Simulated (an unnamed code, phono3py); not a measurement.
## Phonon transport in SrO (Fm-3m)

Wanted: κ(T), lifetimes and mean free paths for SrO.

Experimental results on record:
- thermal conductivity 12 W/m/K near room temperature (given in “Combining the AFLOW GIBBS and Elastic Libraries to efficiently and robustly screen thermo-mechanical properties of solids”, 2017, arXiv:1611.05714)
- thermal conductivity 12 W/m/K near room temperature (given in “Predicting the lattice thermal conductivity of solids by solving the Boltzmann transport equation: AFLOW - AAPL an automated, accurate and efficient framework”, 2017, arXiv:1611.05481)

Program: the unnamed code. Level of theory: DFT LDA, scalar-relativistic, plane waves, PAW; PAW set soft_1. Results are calculated unless marked as measured.

The database entry behind the starting cell differs from later determinations by our own check (about 0.5 % short), so it need not match the best structure at ambient conditions.

## Step 1: Starting point

It takes space group Fm-3m (No. 225, cubic). Conventional cell: a = 5.133 Å, b = 5.133 Å, c = 5.133 Å, α = 90.00°, β = 90.00°, γ = 90.00°. Sr has 6 O at 2.57 Å nearest. O has 6 Sr at 2.57 Å nearest. Farther neighbours and most contacts between anions are not listed.

Structure file:

```cif
data_structure
_symmetry_space_group_name_H-M 'Fm-3m'
_symmetry_Int_Tables_number 225
_cell_length_a 5.1326
_cell_length_b 5.1326
_cell_length_c 5.1326
_cell_angle_alpha 90.000
_cell_angle_beta 90.000
_cell_angle_gamma 90.000
_cell_volume 135.21
loop_
_atom_site_label
_atom_site_type_symbol
_atom_site_symmetry_multiplicity
_atom_site_Wyckoff_symbol
_atom_site_fract_x
_atom_site_fract_y
_atom_site_fract_z
_atom_site_occupancy
Sr1 Sr 4 b 0.50000 0.00000 0.00000 1
O1 O 4 a 0.00000 0.00000 0.00000 1
```

## Step 2: Probe on a coarse mesh

A cheap single point shows whether the cell is a metal or an insulator and how far it is from rest; that sets the k-mesh and the occupations of what follows.

Contents of input.yaml:

```yaml
crystal:
  lattice:
    - [0.0, 2.5663, 2.5663]
    - [2.5663, 0.0, 2.5663]
    - [2.5663, 2.5663, 0.0]
  atoms:
    - { symbol: Sr, position: [0.5, 0.5, 0.5] }
    - { symbol: O, position: [0.0, 0.0, 0.0] }
kpoints:
  mp_grid: { grid: [6, 6, 6] }
hamiltonian:
  xc: lda
  pseudopotentials: { kind: paw, paw: { folder: soft_1 }, xc_functional: pbe }
scf:
  occupations: { method: gaussian, width: 0.1 }
  lower_state_search: "off"
output:
  forces: true
  stress: true
  eigenvalues: true
```

Started as:

```sh
dft run input.yaml --threads 8 --pin off --max-ram 19456MiB --backend cpu --events-out ev --progress --plain --runs-dir out
```

Numbers of over 12 decimals in the logs are rounded to 6 here.

What it wrote:

```text
Engine: dft, aarch64-unknown-linux-gnu
Pseudopotentials: kind: paw
Pseudopotential: Sr, paw, valence charge 10, recommended cutoff 420 eV (normal), soft_1/Sr.paw
Pseudopotential: O, paw, valence charge 6, recommended cutoff 420 eV (normal), soft_1/O.paw
Functional definition: SPW92
  exchange = slater_x
  correlation = pw_c
Crystal: 2 atoms, lattice volume = 33.803 Å³
Basis set: ecut = 420 eV, 645 PW (Γ)
Bands: 12, of which v1, the nominal top of the filled ones, is band 8 counted from 1 (7 counted from 0)
Symmetry: 48 space group operations
Space group: Fm-3m (ITA 225), of the structure as read, at distance tolerance 3.2e-5 Å
k-points: 16 of 216
Non-local potential: Sr, projectors of the file, l = 0: 3, l = 1: 2, l = 2: 2
Non-local potential: O, projectors of the file, l = 0: 2, l = 1: 2, l = 2: 1
PAW form: soft (Blöchl's): semilocal exchange-correlation on the pseudo side does not see the compensation charge
PAW frozen core: Sr, regenerated for the run's functional, and the local potential with it (the file was generated under x = pbe(κ = 0.804, μ = 0.219515), c = pbe(β = 0.066725))
PAW frozen core: O, regenerated for the run's functional, and the local potential with it (the file was generated under x = pbe(κ = 0.804, μ = 0.219515), c = pbe(β = 0.066725))
PAW one-centre angular grid: Sr, 110 points (default); XC on 64 Gauss nodes
PAW one-centre angular grid: O, 110 points (default); XC on 64 Gauss nodes
Initial density: superposition of atomic densities (chi_scale 0.1, normalization cell, long waves kept (reshape's long-wave potential 0.00 eV rms))
Initial wavefunctions: pseudopotential atomic-orbital guess
Functional: x = slater, c = lda
SCF iter   1: F=—  HF=-4003.435330 eV  |F-HF|=—  |Δ(HF+E_count)|=         —  Δρ=9.86e-2  dr2=2.80e0  ethr=3.10e-3  ⟨swp⟩=8.4  Hψ=1504  notcnv=0
preconditioner: auto → none  [insulator: Δε(μ)=1.840 eV  Ē_g=15.828 eV  σ=0.100 eV  W_gap=1.00  n_scr=8 (ndim 8)  ℏωp=23.9 eV  f_vac=0.000  D(μ)=0.00/eV (n_scr^D=0)  ε∞_Penn≈3.3]
SCF iter   2: F=—  HF=-4002.818195 eV  |F-HF|=—  |Δ(HF+E_count)|=   6.17e-1  Δρ=1.52e-2  dr2=6.43e-2  ethr=3.10e-3  ⟨swp⟩=2.9  Hψ=509  notcnv=0
SCF iter   3: F=—  HF=-4002.828117 eV  |F-HF|=—  |Δ(HF+E_count)|=   9.92e-3  Δρ=6.15e-3  dr2=1.07e-2  ethr=4.02e-4  ⟨swp⟩=2.8  Hψ=327  notcnv=0
SCF iter   4: F=—  HF=-4002.832089 eV  |F-HF|=—  |Δ(HF+E_count)|=   3.97e-3  Δρ=8.99e-4  dr2=3.21e-4  ethr=6.69e-5  ⟨swp⟩=1.0  Hψ=192  notcnv=0
SCF iter   5: F=—  HF=-4002.832115 eV  |F-HF|=—  |Δ(HF+E_count)|=   2.57e-5  Δρ=1.36e-4  dr2=7.54e-6  ethr=2.00e-6  ⟨swp⟩=2.5  Hψ=306  notcnv=0
SCF iter   6: F=—  HF=-4002.832121 eV  |F-HF|=—  |Δ(HF+E_count)|=   5.89e-6  Δρ=3.61e-5  dr2=5.66e-7  ethr=4.71e-8  ⟨swp⟩=2.3  Hψ=283  notcnv=0
SCF iter   7: F=-4002.832121 eV  HF=-4002.832121 eV  |F-HF|=1.50e-8  |Δ(HF+E_count)|=   2.10e-7  Δρ=6.36e-6  dr2=1.81e-8  ethr=6.25e-10  ⟨swp⟩=7.1  Hψ=1100  notcnv=0
SCF 1 converged in 7 iterations: F = -4002.832121 eV  dr2 = 1.81e-8
  greatest PAW one-centre occupation: 0.986 electrons in one spin orbital (limit 2), on the Sr atom at site 0 (counted from 0), in its partial waves of l = 0
SCF converged after 7 iterations
Free energy (F): -4002.832121 eV
Harris-Foulkes:  -4002.832121 eV  (|F-HF|=1.50e-8)
Internal energy: -4002.832121 eV  (E = F + TS)
E sigma→0 (E₀):  -4002.832121 eV
Fermi energy:    9.180079 eV
--- Per-component energies (eV) ---
  E_band       = -61.066504
  E_kinetic    = 402.749776
  E_local      = -881.092180  (includes V_loc(G=0)·N_el)
  E_nonlocal   = 291.560367
  E_hartree    = 231.352177
  E_xc         = -245.906035
  E_vxc        = -248.600982  (∫ρ·V_xc dr)
  E_paw        = -2743.770826  (= ΣΔE_a)
  E_vpaw       = -88.389229  (= ΣTr[D̂ρ^β])
  E_aug_tail   = 0.000763  (compensation charges beyond the density's cutoff)
  E_ewald      = -1058.117221
  E_core_change = 0.391056  (= ΣΔE_core)
  E_smearing   = -0.000000  (= −TS)
  E_closure    = -0.000000  (closes the sum)
  Σ components = -4002.832121   (vs F -4002.832121, Δ=0.00e0)
--- Forces (eV/Å), atoms counted from 1 ---
  atom   1  Sr    -0.00000000     0.00000000     0.00000000
  atom   2  O     -0.00000000    -0.00000000    -0.00000000
  max |Σ_I F_I| component: 4.80e-30 eV/Å
--- Stress (GPa, compression-positive) ---
       -3.811669       0.000000      -0.000000
        0.000000      -3.811669      -0.000000
       -0.000000       0.000000      -3.811669
  P = ⅓ Tr σ = -3.8117 GPa (-38.117 kbar)
--- Band table (eV; the first three rows and the last of 16) ---
  k-point 0: bands = [... 4 lower, -6.1246, 7.6029, 7.6029, 7.6029, 11.4511, 13.7820, 13.7820, 13.7820]
  k-point 1: bands = [... 4 lower, -5.6043, 6.8543, 7.2731, 7.2731, 12.6226, 13.5475, 14.3225, 14.3225]
  k-point 2: bands = [... 4 lower, -5.0535, 5.8028, 6.7089, 6.7089, 13.7279, 14.7502, 15.6463, 15.6463]
  k-point 15: bands = [... 4 lower, -5.6825, 6.7101, 7.1723, 7.2817, 12.1566, 15.1148, 16.1337, 18.7275]
```

The job ended after 0.82 s (8 threads of Arm Neoverse V1, shared host; peak memory 0.26 GiB; 1.4 s of CPU time).

A gap read on the k-mesh alone can miss the band edges.

Numbers from this step:

- pressure: -3.812 GPa
- gap on the k-mesh: 3.154 eV
- volume per atom: 16.90 Å³/atom

The start is under -3.8 GPa at this level and looks like an insulator or semiconductor on this mesh.

## Step 3: Relaxation

The vibrations must be taken about the equilibrium of this functional, not about the starting cell, so the structure is relaxed.

input.yaml, the sections that differ from step 2:

```yaml
kpoints:
  mp_grid: { grid: [8, 8, 8] }
scf:
  occupations: { method: gaussian, width: 0.02 }
  lower_state_search: "off"
relax:
  adjacent_minimum: "off"
  f_tol: 0.005
  max_steps: 80
  cell: { stress_tol: 0.05 }
# crystal, hamiltonian, output: as in step 2
```

What it wrote:

```text
[...]
Crystal: 2 atoms, lattice volume = 33.803 Å³
Basis set: ecut = 420 eV, 645 PW (Γ)
Bands: 12, of which v1, the nominal top of the filled ones, is band 8 counted from 1 (7 counted from 0)
Symmetry: 48 space group operations
[...]
k-points: 29 of 512
[...]
SCF iter   1: F=—  HF=-4003.435648 eV  |F-HF|=—  |Δ(HF+E_count)|=         —  Δρ=9.87e-2  dr2=2.80e0  ethr=3.10e-3  ⟨swp⟩=9.0  Hψ=2826  notcnv=0
[...]
SCF iter   7: F=-4002.832283 eV  HF=-4002.832283 eV  |F-HF|=1.84e-8  |Δ(HF+E_count)|=   2.21e-7  Δρ=7.07e-6  dr2=2.21e-8  ethr=6.25e-10  ⟨swp⟩=6.4  Hψ=1897  notcnv=0
SCF 1 converged in 7 iterations: F = -4002.832283 eV  dr2 = 2.21e-8
[...]
relax step   1: F+E_penalty+E_count = -4002.83228254 eV  Δ(F+E_penalty+E_count) = +0.000e0 eV  max|allowed force component| = 8.447e-30 eV/Å  Δτ_max = 0.0000 Å  P = -3.812 GPa  Ω = 33.803 Å³  (7 SCF iters, dr2 threshold 1.00e-7 eV, accepted)
Crystal: 2 atoms, lattice volume = 31.205 Å³
Basis set: ecut = 420 eV, 609 PW (Γ)
[...]
iter 1 solved again at ethr=2.09e-5 eV; its pass at ethr=3.10e-3 eV (dr2=3.35e-3 eV) is discarded
[...]
SCF iter   6: F=-4002.834867 eV  HF=-4002.834867 eV  |F-HF|=5.46e-12  |Δ(HF+E_count)|=  1.56e-10  Δρ=6.88e-7  dr2=5.82e-11  ethr=1.84e-11  ⟨swp⟩=2.1  Hψ=1210  notcnv=0
SCF 2 converged in 6 iterations: F = -4002.834867 eV  dr2 = 5.82e-11
[...]
relax step   2: F+E_penalty+E_count = -4002.83486681 eV  Δ(F+E_penalty+E_count) = -2.584e-3 eV  max|allowed force component| = 4.059e-30 eV/Å  Δτ_max = 0.0000 Å  P = +4.768 GPa  Ω = 31.205 Å³  energy of the carried Pulay correction = +5.456e-3 eV  (6 SCF iters, dr2 threshold 2.00e-7 eV, rejected (line search))
Crystal: 2 atoms, lattice volume = 32.597 Å³
[...]
SCF iter   7: F=-4002.850571 eV  HF=-4002.850571 eV  |F-HF|=9.09e-13  |Δ(HF+E_count)|=  1.64e-11  Δρ=3.73e-8  dr2=1.28e-13  ethr=1.00e-12  ⟨swp⟩=7.0  Hψ=1638  notcnv=0
SCF 3 converged in 7 iterations: F = -4002.850571 eV  dr2 = 1.28e-13
relax step   3: F+E_penalty+E_count = -4002.85057103 eV  Δ(F+E_penalty+E_count) = -1.829e-2 eV  max|allowed force component| = 4.299e-29 eV/Å  Δτ_max = 0.0000 Å  P = -0.276 GPa  Ω = 32.597 Å³  energy of the carried Pulay correction = +2.479e-3 eV  (7 SCF iters, accepted)
[...]
relax step   4: F+E_penalty+E_count = -4002.85083355 eV  Δ(F+E_penalty+E_count) = -2.625e-4 eV  max|allowed force component| = 4.773e-29 eV/Å  Δτ_max = 0.0000 Å  P = +0.018 GPa  Ω = 32.507 Å³  energy of the carried Pulay correction = +2.669e-3 eV  (6 SCF iters, dr2 threshold 1.90e-7 eV, accepted)
[...]
relax step   5: F+E_penalty+E_count = -4002.84856541 eV  Δ(F+E_penalty+E_count) = +2.268e-3 eV  max|allowed force component| = 4.063e-29 eV/Å  Δτ_max = 0.0000 Å  P = -0.094 GPa  Ω = 32.507 Å³  stress off target by 9.42e-2 GPa  SCF on the basis re-selected at this cell (its energy is not comparable with the rows above)  (6 SCF iters)
[...]
relax step   6: F+E_penalty+E_count = -4002.84863402 eV  Δ(F+E_penalty+E_count) = -6.860e-5 eV  max|allowed force component| = 2.169e-29 eV/Å  Δτ_max = 0.0000 Å  P = -0.002 GPa  Ω = 32.479 Å³  energy of the carried Pulay correction = +6.011e-5 eV  (7 SCF iters, dr2 threshold 2.22e-8 eV, accepted)
[...]
SCF iter   1: F=—  HF=-4002.848633 eV  |F-HF|=—  |Δ(HF+E_count)|=         —  Δρ=2.33e-6  dr2=1.98e-9  ethr=1.17e-6  ⟨swp⟩=3.1  Hψ=3920  notcnv=0
eigensolver tolerance schedule: the retry pair's looser diagonalisation over-reported the residual by 94632.96 of it (diagonalisation noise at an unbounded share of the residual, at the tolerance the schedule requests for it); recorded, not acted on — ethr = c·dr2/N_el stays at c = 1.0e-1
SCF iter   2: F=—  HF=-4002.848634 eV  |F-HF|=—  |Δ(HF+E_count)|=   7.60e-7  Δρ=2.16e-6  dr2=1.54e-9  ethr=1.24e-11  ⟨swp⟩=4.1  Hψ=965  notcnv=0
[...]
SCF iter  11: F=-4002.848634 eV  HF=-4002.848634 eV  |F-HF|=4.55e-13  |Δ(HF+E_count)|=  9.09e-13  Δρ=2.94e-9  dr2=1.48e-15  ethr=1.00e-12  ⟨swp⟩=4.0  Hψ=1357  notcnv=0
SCF 7 converged in 11 iterations: F = -4002.848634 eV  dr2 = 1.48e-15
relax step   7: F+E_penalty+E_count = -4002.84863402 eV  Δ(F+E_penalty+E_count) = +9.095e-13 eV  max|allowed force component| = 1.972e-29 eV/Å  Δτ_max = 0.0000 Å  P = -0.003 GPa  Ω = 32.479 Å³  stress off target by 3.47e-3 GPa  SCF on the basis re-selected at this cell (its energy is not comparable with the rows above)  (11 SCF iters)
[...]
SCF converged after 11 iterations
Free energy (F): -4002.848634 eV
[...]
Internal energy: -4002.848634 eV  (E = F + TS)
E sigma→0 (E₀):  -4002.848634 eV
Fermi energy:    9.617692 eV
[...]
--- Stress (GPa, compression-positive) ---
       -0.003466      -0.000000      -0.000000
       -0.000000      -0.003466      -0.000000
       -0.000000      -0.000000      -0.003466
  P = ⅓ Tr σ = -0.0035 GPa (-0.035 kbar)
--- Band table (eV; the first three rows and the last of 29) ---
  k-point 0: bands = [... 4 lower, -5.4913, 8.0558, 8.0558, 8.0558, 12.1970, 14.3207, 14.3207, 14.3207]
  k-point 1: bands = [... 4 lower, -5.1496, 7.5756, 7.8423, 7.8423, 12.9221, 14.1431, 14.6439, 14.6439]
  k-point 2: bands = [... 4 lower, -4.6550, 6.6998, 7.3848, 7.3848, 14.0888, 14.4847, 15.5277, 15.5277]
  k-point 28: bands = [... 4 lower, -4.8650, 6.8544, 7.6885, 7.6885, 14.1022, 14.1022, 17.0724, 19.6717]
--- Relaxed structure (5 steps of the walk, 4 accepted, 2 SCFs on fresh bases) ---
  F+E_penalty+E_count = -4002.84863402 eV   max|allowed force component| = 1.972e-29 eV/Å   (the final SCF, on the basis selected at the relaxed cell)
  cell:  # Å, volume = 32.4785 Å³
    - [0, 2.532341, 2.532341]
    - [2.532341, 0, 2.532341]
    - [2.532341, 2.532341, 0]
  atoms:
    - { symbol: Sr, position: [0.500000, 0.500000, 0.500000] }
    - { symbol: O, position: [0, 0, 0] }
```

The job ended after 1.6 s (8 threads; peak memory 0.29 GiB).

Step by step:

```tsv
step	energy less that of the first step (eV)	largest force component (eV/Å)	pressure (GPa)	volume (Å³)
1	0.0000	0.0000	-3.81	33.80
2	-0.0026	0.0000	4.77	31.21
3	-0.0183	0.0000	-0.28	32.60
4	-0.0186	0.0000	0.02	32.51
5*	-0.0163	0.0000	-0.09	32.51
6	-0.0164	0.0000	0.00	32.48
7*	-0.0164	0.0000	0.00	32.48
```

Relaxation steps marked * repeat the geometry before them on a plane-wave basis chosen anew for their cell, so energy and pressure can jump there. Relaxation step 2 was tried and not accepted.

Forces are held to the 48 operations that the run works with; a distortion that breaks them can't arise in this run.

```tsv
conventional cell, symmetrised	before	after	change
a (Å)	5.133	5.065	-1.3 %
b (Å)	5.133	5.065	-1.3 %
c (Å)	5.133	5.065	-1.3 %
volume (Å³/atom)	16.90	16.24	-3.9 %
```

The relaxed structure:

```xyz
2
Lattice="0.0000 2.5323 2.5323 2.5323 0.0000 2.5323 2.5323 2.5323 0.0000" Properties=species:S:1:pos:R:3 pbc="T T T"
Sr    2.5323    2.5323    2.5323
O     0.0000    0.0000    0.0000
```

This step gave:

| Quantity | Value |
| --- | --- |
| pressure | -0.003466 GPa |
| gap on the k-mesh | 3.124 eV |
| volume per atom | 16.24 Å³/atom |

The relaxation ends with a pressure of 0.00 GPa.

## Step 4: Tight relaxation

The relaxation is repeated with tighter thresholds on force and stress, since phonons are sensitive to what is left; a change of mesh or smearing in the input moves the cell too.

input.yaml, the sections that differ from step 3:

```yaml
crystal:
  lattice:
    - [0.0, 2.5323410288, 2.5323410288]
    - [2.5323410288, 0.0, 2.5323410288]
    - [2.5323410288, 2.5323410288, 0.0]
  atoms:
    - { symbol: Sr, position: [0.5, 0.5, 0.5] }
    - { symbol: O, position: [0.0, 0.0, 0.0] }
kpoints:
  mp_grid: { grid: [9, 9, 9] }
scf:
  occupations: { method: fixed }
  lower_state_search: "off"
relax:
  adjacent_minimum: "off"
  f_tol: 0.001
  max_steps: 60
  cell: { stress_tol: 0.01 }
# hamiltonian, output: as in step 3
```

What it wrote:

```text
[...]
Crystal: 2 atoms, lattice volume = 32.479 Å³
Basis set: ecut = 420 eV, 609 PW (Γ)
Bands: 12, of which v1, the nominal top of the filled ones, is band 8 counted from 1 (7 counted from 0)
Symmetry: 48 space group operations
[...]
k-points: 35 of 729
[...]
k-point 34: bands = [... 4 lower, -4.8649, 6.8443, 7.5704, 7.6980, 13.6264, 14.7091, 17.1202, 19.3514]
--- Relaxed structure (1 steps of the walk, 1 accepted, 1 SCFs on fresh bases) ---
[...]
cell:  # Å, volume = 32.4785 Å³
    - [0.0, 2.5323410288, 2.5323410288]
    - [2.5323410288, 0.0, 2.5323410288]
    - [2.5323410288, 2.5323410288, 0.0]
  atoms:
    - { symbol: Sr, position: [0.5, 0.5, 0.5] }
    - { symbol: O, position: [0.0, 0.0, 0.0] }
[key lines of the parts left out:]
SCF converged after 7 iterations
Free energy (F): -4002.848641 eV
Fermi energy:    8.055780 eV
P = ⅓ Tr σ = -0.0037 GPa (-0.037 kbar)
```

Elapsed: 0.59 s, on 8 threads; peak memory 0.28 GiB; 2.7 s of CPU time.

Little changed from the start: no atom moved by 0.005 Å and no cell edge by 0.1 %.

This step gave:

```yaml
pressure: -0.003654 GPa
gap_on_the_k_mesh: 3.184 eV
```

The residual pressure is -0.0037 GPa, small enough for phonons.

## Step 5: An input with a fault

This input was changed on purpose, to see how the program answers.

input.yaml, the sections that differ from step 4:

```yaml
kpoints:
  mp_grid: { grid: [6, 6, 6] }
scf:
  occupations: { method: fixed }
  lower_state_search: "off"
  max_iter: 80
output:
  eigenvalues: true
phonons:
  supercell: [2, 2, 2]
  dielectric: false
  third_order: { supercell: [2, 2, 2], pair_cutoff: "4 eV" }
  lattice_thermal_conductivity:
    qmesh: [11, 11, 11]
    temperatures: [300]
    isotope_mass_variance:
      - { species: O, variance: 3.359e-05 }
      - { species: Sr, variance: 6.1e-05 }
# crystal, hamiltonian: as in step 4
# relax: removed
```

What it wrote:

```text
Error: YAML parse error: error: line 23 column 53: expected [length], got [energy] (`eV`)
  --> <input>:23:53
   |
21 |   supercell: [2, 2, 2]
22 |   dielectric: false
23 |   third_order: { supercell: [2, 2, 2], pair_cutoff: "4 eV" }
   |                                                     ^ expected [length], got [energy] (`eV`)
24 |   lattice_thermal_conductivity:
25 |     qmesh: [11, 11, 11]
   |
```

Run time: 0.02 s. Hardware: 8 threads; peak memory 0.023 GiB.

The input was rejected at the start.

The program's message: “Error: YAML parse error: error: line 23 column 53: expected [length], got [energy] (`eV`)
  --> <input>:23:53
   |
21 |   supercell: [2, 2, 2]
22 |   dielectric: false
23 |   third_order: { supercell: …”

The fault put into the input: a cutoff in a unit of energy.

(Continued in part 2 of 3.)

[Logs are printed without paths, hosts, clocks, repeated set-up lines and the standing remarks that a program may print on its own settings, such as how far it seeks lower states.]

[Hosts, paths, dates, database ids (printed as entryN), source tags and the programs' standing remarks are cut or masked in the printed files.]

[A step with changed settings may run another functional than the one named; its input shows which.]
